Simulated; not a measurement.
# Collinear magnetic orders of CrO2, part 2 of 2

Aim: find out whether CrO2 carries moments, and which collinear order costs least.

Plane-wave spin-polarised DFT; first run at PBEsol with U = 3.5 eV on Cr d; each input names its own settings.

So far, largest site moment (μB): step 2 (run 1 (ferro ++)) 1.98; step 3 (run 2 (antiferro q=(0,0,1/2) +−+−)) 1.82; step 4 (start 3: antiferro +−) 1.75.

**5. Run 4 (antiferro q=(0,1/2,0) +−+−)**

Level of this step: PBEsol with U = 3.5 eV on Cr d; plane-wave spin-polarised DFT, collinear, default PAW files, self-consistent single point.

The shells start from the occupation matrices of the lowest run so far, in the hope that the orders share one orbital state.

This order needs a doubled cell of 12 atoms.

Contents of input.yaml:

```yaml
crystal:
  lattice:
    - [4.421, 0.0, 0.0]
    - [0.0, 8.842, 0.0]
    - [0.0, 0.0, 2.917]
  atoms:
    - { symbol: Cr, position: [0.0, 0.0, 0.0], spin: 3.0 }
    - { symbol: Cr, position: [0.0, 0.5, 0.0], spin: -3.0 }
    - { symbol: Cr, position: [0.5, 0.25, 0.5], spin: 3.0 }
    - { symbol: Cr, position: [0.5, 0.75, 0.5], spin: -3.0 }
    - { symbol: O, position: [0.301, 0.1505, 0.0] }
    - { symbol: O, position: [0.301, 0.6505, 0.0] }
    - { symbol: O, position: [0.199, 0.4005, 0.5] }
    - { symbol: O, position: [0.199, 0.9005, 0.5] }
    - { symbol: O, position: [0.699, 0.3495, 0.0] }
    - { symbol: O, position: [0.699, 0.8495, 0.0] }
    - { symbol: O, position: [0.801, 0.0995, 0.5] }
    - { symbol: O, position: [0.801, 0.5995, 0.5] }
magnetization:
  spin_polarized: true
kpoints:
  mp_grid: { grid: [8, 4, 10] }
hamiltonian:
  xc: pbesol
  hubbard:
    occupation_matrices:
      a0_more:
        matrix:
          - [0.8133, 0.0, 0.0, 0.0, 0.2519]
          - [0.0, 0.6383, 0.2376, 0.0, 0.0]
          - [0.0, 0.2376, 0.6383, 0.0, 0.0]
          - [0.0, 0.0, 0.0, 0.6887, 0.0]
          - [0.2519, 0.0, 0.0, 0.0, 0.5951]
      a0_less:
        matrix:
          - [0.1479, 0.0, 0.0, 0.0, -0.0924]
          - [0.0, 0.2043, -0.0829, 0.0, 0.0]
          - [0.0, -0.0829, 0.2043, 0.0, 0.0]
          - [0.0, 0.0, 0.0, 0.1331, 0.0]
          - [-0.0924, 0.0, 0.0, 0.0, 0.2319]
      a1_more:
        matrix:
          - [0.8133, 0.0, 0.0, 0.0, -0.2519]
          - [0.0, 0.6383, -0.2376, 0.0, 0.0]
          - [0.0, -0.2376, 0.6383, 0.0, 0.0]
          - [0.0, 0.0, 0.0, 0.6887, 0.0]
          - [-0.2519, 0.0, 0.0, 0.0, 0.5951]
      a1_less:
        matrix:
          - [0.1479, 0.0, 0.0, 0.0, 0.0924]
          - [0.0, 0.2043, 0.0829, 0.0, 0.0]
          - [0.0, 0.0829, 0.2043, 0.0, 0.0]
          - [0.0, 0.0, 0.0, 0.1331, 0.0]
          - [0.0924, 0.0, 0.0, 0.0, 0.2319]
    sites:
      - { site: 0, l: d, u_eff: 3.5, starting_ns: [{ spin: up, occupation_matrix: a0_more }, { spin: down, occupation_matrix: a0_less }] }
      - { site: 1, l: d, u_eff: 3.5, starting_ns: [{ spin: up, occupation_matrix: a0_less }, { spin: down, occupation_matrix: a0_more }] }
      - { site: 2, l: d, u_eff: 3.5, starting_ns: [{ spin: up, occupation_matrix: a1_more }, { spin: down, occupation_matrix: a1_less }] }
      - { site: 3, l: d, u_eff: 3.5, starting_ns: [{ spin: up, occupation_matrix: a1_less }, { spin: down, occupation_matrix: a1_more }] }
    projectors: ortho-atomic
scf:
  occupations: { method: fermi_dirac, width: 0.1 }
  lower_state_search: "off"
checkpoint:
  write: ground.run
  compress: false
  write_wavefunctions: false
  write_every: 100000
```

Started as:

```sh
$ dft run input.yaml --threads 4 --pin off --max-ram 15360MiB --backend cpu --events-out ev --progress --plain --runs-dir out
```

Numbers of over 12 decimals in the logs are rounded to 6 here.

The log of the run:

```text
[...]
Crystal: 12 atoms, lattice volume = 114.027 Å³
Basis set: ecut = 420 eV, 2223 PW (Γ)
Bands: 70, of which v1, the nominal top of the filled ones, is band 52 counted from 1 (51 counted from 0)
Symmetry: 4 space group operations
[...]
k-points: 90 of 320 (time reversal used)
[...]
Starting moments: Σ|m| = 12 μB on 4 of 12 sites
[...]
Free energy (F): -17874.496860 eV
[...]
Internal energy: -17874.417376 eV  (E = F + TS)
E sigma→0 (E₀):  -17874.457118 eV
Entropy (-TS):   -0.079484 eV (-6.624 meV/atom)
Fermi energy:    10.084167 eV
[...]
--- Specified on-site occupations, and those of the state reported ---
  electrons in the specified blocks: 17.1808 specified, 17.1759 found
[...]
Occupation matrices written to <dir>
[key lines of the parts left out:]
SCF converged after 15 iterations
Magnetization: 0.0000 μB (52.0000 up, 52.0000 down)
```

It took 30 s on 4 threads of Arm Neoverse V1, shared host; peak memory 1.2 GiB.

The run ends antiferromagnetic, with moments up to 1.89 μB, 44.8 meV an atom above the first run in free energy.

**6. Start 5: antiferro q=(1/2,1/2,1/2) +−+−**

To compare like with like, the orbital state of the lowest run so far is carried over.

This order needs a doubled cell of 12 atoms.

This run holds the same structure in another cell (a 4.421 → 8.842 Å, b 8.842 → 6.252 Å, c 2.917 → 5.297 Å, α 90.0 → 53.8°, β 90.0 → 33.4°, γ 90.0 → 45.0°).

input.yaml, the sections that differ from step 5:

```yaml
crystal:
  lattice:
    - [8.842, 0.0, 0.0]
    - [4.421, 4.421, 0.0]
    - [4.421, 0.0, 2.917]
  atoms:
    - { symbol: Cr, position: [0.0, 0.0, 0.0], spin: 3.0 }
    - { symbol: Cr, position: [0.5, 0.0, 0.0], spin: -3.0 }
    - { symbol: Cr, position: [0.75, 0.5, 0.5], spin: 3.0 }
    - { symbol: Cr, position: [0.25, 0.5, 0.5], spin: -3.0 }
    - { symbol: O, position: [0.0, 0.301, 0.0] }
    - { symbol: O, position: [0.5, 0.301, 0.0] }
    - { symbol: O, position: [0.449, 0.801, 0.5] }
    - { symbol: O, position: [0.949, 0.801, 0.5] }
    - { symbol: O, position: [0.0, 0.699, 0.0] }
    - { symbol: O, position: [0.5, 0.699, 0.0] }
    - { symbol: O, position: [0.051, 0.199, 0.5] }
    - { symbol: O, position: [0.551, 0.199, 0.5] }
kpoints:
  mp_grid: { grid: [7, 7, 14] }
# magnetization, hamiltonian, scf, checkpoint: as in step 5
```

The log of the run:

```text
[...]
Crystal: 12 atoms, lattice volume = 114.027 Å³
Basis set: ecut = 420 eV, 2209 PW (Γ)
Bands: 70, of which v1, the nominal top of the filled ones, is band 52 counted from 1 (51 counted from 0)
Symmetry: 8 space group operations
[...]
k-points: 80 of 686 (time reversal used)
[...]
Starting moments: Σ|m| = 12 μB on 4 of 12 sites
[...]
Free energy (F): -17874.200485 eV
[...]
Internal energy: -17874.136508 eV  (E = F + TS)
E sigma→0 (E₀):  -17874.168496 eV
Entropy (-TS):   -0.063978 eV (-5.331 meV/atom)
Fermi energy:    10.080128 eV
[...]
--- Specified on-site occupations, and those of the state reported ---
  electrons in the specified blocks: 17.1808 specified, 17.0836 found
[...]
Occupation matrices written to <dir>
[key lines of the parts left out:]
SCF converged after 15 iterations
Magnetization: 0.0000 μB (52.0000 up, 52.0000 down)
```

The job ended after 27 s (4 threads; peak memory 1.2 GiB; 1.8 min of CPU time).

The run ends antiferromagnetic, with moments up to 1.81 μB, 69.5 meV an atom above the first run in free energy.

**7. Start 6: antiferro q=(0,1/2,1/2) +−+−**

To compare like with like, the orbital state of the lowest run so far is carried over.

This order needs a doubled cell of 12 atoms.

This run holds the same structure in another cell (a 8.842 → 4.421 Å, b 6.252 → 8.842 Å, α 53.8 → 33.4°, β 33.4 → 90.0°, γ 45.0 → 90.0°).

input.yaml, the sections that differ from step 6:

```yaml
crystal:
  lattice:
    - [4.421, 0.0, 0.0]
    - [0.0, 8.842, 0.0]
    - [0.0, 4.421, 2.917]
  atoms:
    - { symbol: Cr, position: [0.0, 0.0, 0.0], spin: 3.0 }
    - { symbol: Cr, position: [0.0, 0.5, 0.0], spin: -3.0 }
    - { symbol: Cr, position: [0.5, 0.0, 0.5], spin: 3.0 }
    - { symbol: Cr, position: [0.5, 0.5, 0.5], spin: -3.0 }
    - { symbol: O, position: [0.301, 0.1505, 0.0] }
    - { symbol: O, position: [0.301, 0.6505, 0.0] }
    - { symbol: O, position: [0.199, 0.1505, 0.5] }
    - { symbol: O, position: [0.199, 0.6505, 0.5] }
    - { symbol: O, position: [0.699, 0.3495, 0.0] }
    - { symbol: O, position: [0.699, 0.8495, 0.0] }
    - { symbol: O, position: [0.801, 0.8495, 0.5] }
    - { symbol: O, position: [0.801, 0.3495, 0.5] }
kpoints:
  mp_grid: { grid: [7, 6, 10] }
# magnetization, hamiltonian, scf, checkpoint: as in step 6
```

The log of the run:

```text
[...]
Crystal: 12 atoms, lattice volume = 114.027 Å³
Basis set: ecut = 420 eV, 2241 PW (Γ)
Bands: 70, of which v1, the nominal top of the filled ones, is band 52 counted from 1 (51 counted from 0)
Symmetry: 4 space group operations
[...]
k-points: 128 of 420
[...]
Starting moments: Σ|m| = 12 μB on 4 of 12 sites
[...]
Free energy (F): -17874.186723 eV
[...]
Internal energy: -17874.113151 eV  (E = F + TS)
E sigma→0 (E₀):  -17874.149937 eV
Entropy (-TS):   -0.073571 eV (-6.131 meV/atom)
Fermi energy:    10.084858 eV
[...]
--- Specified on-site occupations, and those of the state reported ---
  electrons in the specified blocks: 17.1808 specified, 17.0857 found
[...]
Occupation matrices written to <dir>
[key lines of the parts left out:]
SCF converged after 16 iterations
Magnetization: 0.0000 μB (52.0000 up, 52.0000 down)
```

The job ended after 30 s (4 threads; peak memory 1.7 GiB).

The run ends antiferromagnetic, with moments up to 1.81 μB, 70.7 meV an atom above the first run in free energy.

**8. Energies of the orders**

Lowest of the starts tried; no proof of the ground state. Ranking, by row:

```csv
typed order,final state,order kept,energy over the lowest (meV an atom),energy (meV a magnetic atom),largest moment (μB),net moment (μB a cell),atoms
ferro ++,ferromagnetic,yes,0,0,1.976,4,6
"antiferro q=(0,1/2,0) +-+-",antiferromagnetic,yes,44.82,134.5,1.894,0,12
"antiferro q=(1/2,1/2,1/2) +-+-",antiferromagnetic,yes,69.52,208.6,1.814,0,12
"antiferro q=(0,1/2,1/2) +-+-",antiferromagnetic,yes,70.67,212,1.814,0,12
"antiferro q=(0,0,1/2) +-+-",antiferromagnetic,yes,71.85,215.6,1.818,0,12
antiferro +-,antiferromagnetic,yes,93.41,280.2,1.749,0,6
```

**9. Against a Heisenberg model**

Couplings from a run on the lowest state (constrained moments), the nearest shells, then any above a tenth of the largest J:

```
 pair  distance (Å)  mean J (meV)  range within the shell (meV)
Cr–Cr          2.92          18.0                             0
Cr–Cr          3.45          14.7                             0
Cr–Cr          4.42          1.44                             0
Cr–Cr          5.30         0.861                             0
Cr–Cr          5.38        -0.156                             0
Cr–Cr          5.83        -0.537                             0
Cr–Cr          6.25        -0.785                          0.37
Cr–Cr          6.90       -0.0334                         0.030
```

With E = −Σ J e·e over ordered pairs, summed pair by pair out to 10.68 Å, the orders cost (meV a magnetic atom):

```
                   typed order  self-consistent  from the couplings
                      ferro ++              0.0                 0.0
    antiferro q=(0,1/2,0) +-+-            134.5               123.5
antiferro q=(1/2,1/2,1/2) +-+-            208.6               199.7
  antiferro q=(0,1/2,1/2) +-+-            212.0               196.1
    antiferro q=(0,0,1/2) +-+-            215.6               201.7
                  antiferro +-            280.2               233.0
```

**10. Outcome**

```json
{
  "lowest state found": "ferromagnetic (typed ferro ++)",
  "largest site moment in that state": "1.98 μB",
  "net moment a cell in that state": "4 μB",
  "next state": "antiferromagnetic, 134 meV a magnetic atom higher"
}
```

What this shows: Of the runs that finished, the ferromagnetic state from the start «ferro ++» lies lowest, with moments up to 1.98 μB, 134 meV a magnetic atom below the next, an antiferromagnetic state. The couplings rank the orders otherwise than the self-consistent runs; why was not tested.

**Limits.** The k meshes of the cells are not all equivalent, which blurs small differences. Only free energies at a smearing of 0.1 eV are compared; with states at the Fermi level the differences shift at zero width. Only 6 distinct collinear end states were compared; further patterns, canted and longer-period orders are not in the ranking. The cell is a database entry; whether it is the phase that this substance takes at low temperature was not checked, so the results belong to this structure alone. This state has no gap, for one spin at least. Whether the real crystal is a metal was not checked: correlation or a distortion that this level or cell lacks can open a gap in such compounds, and a U can create order in a metal.

[Logs and program files are shortened in this print: banners, set-up blocks, solver, clock and traceback lines can be left out without a mark of their own.]

[Logs are printed without paths, hosts, clocks, repeated set-up lines and the standing remarks that a program may print on its own settings, such as how far it seeks lower states.]

[Hosts, paths, dates, database ids (printed as entryN), source tags and the programs' standing remarks are cut or masked in the printed files.]

[Where a cell is said to come from a database of computed structures, the database is the Materials Project.]
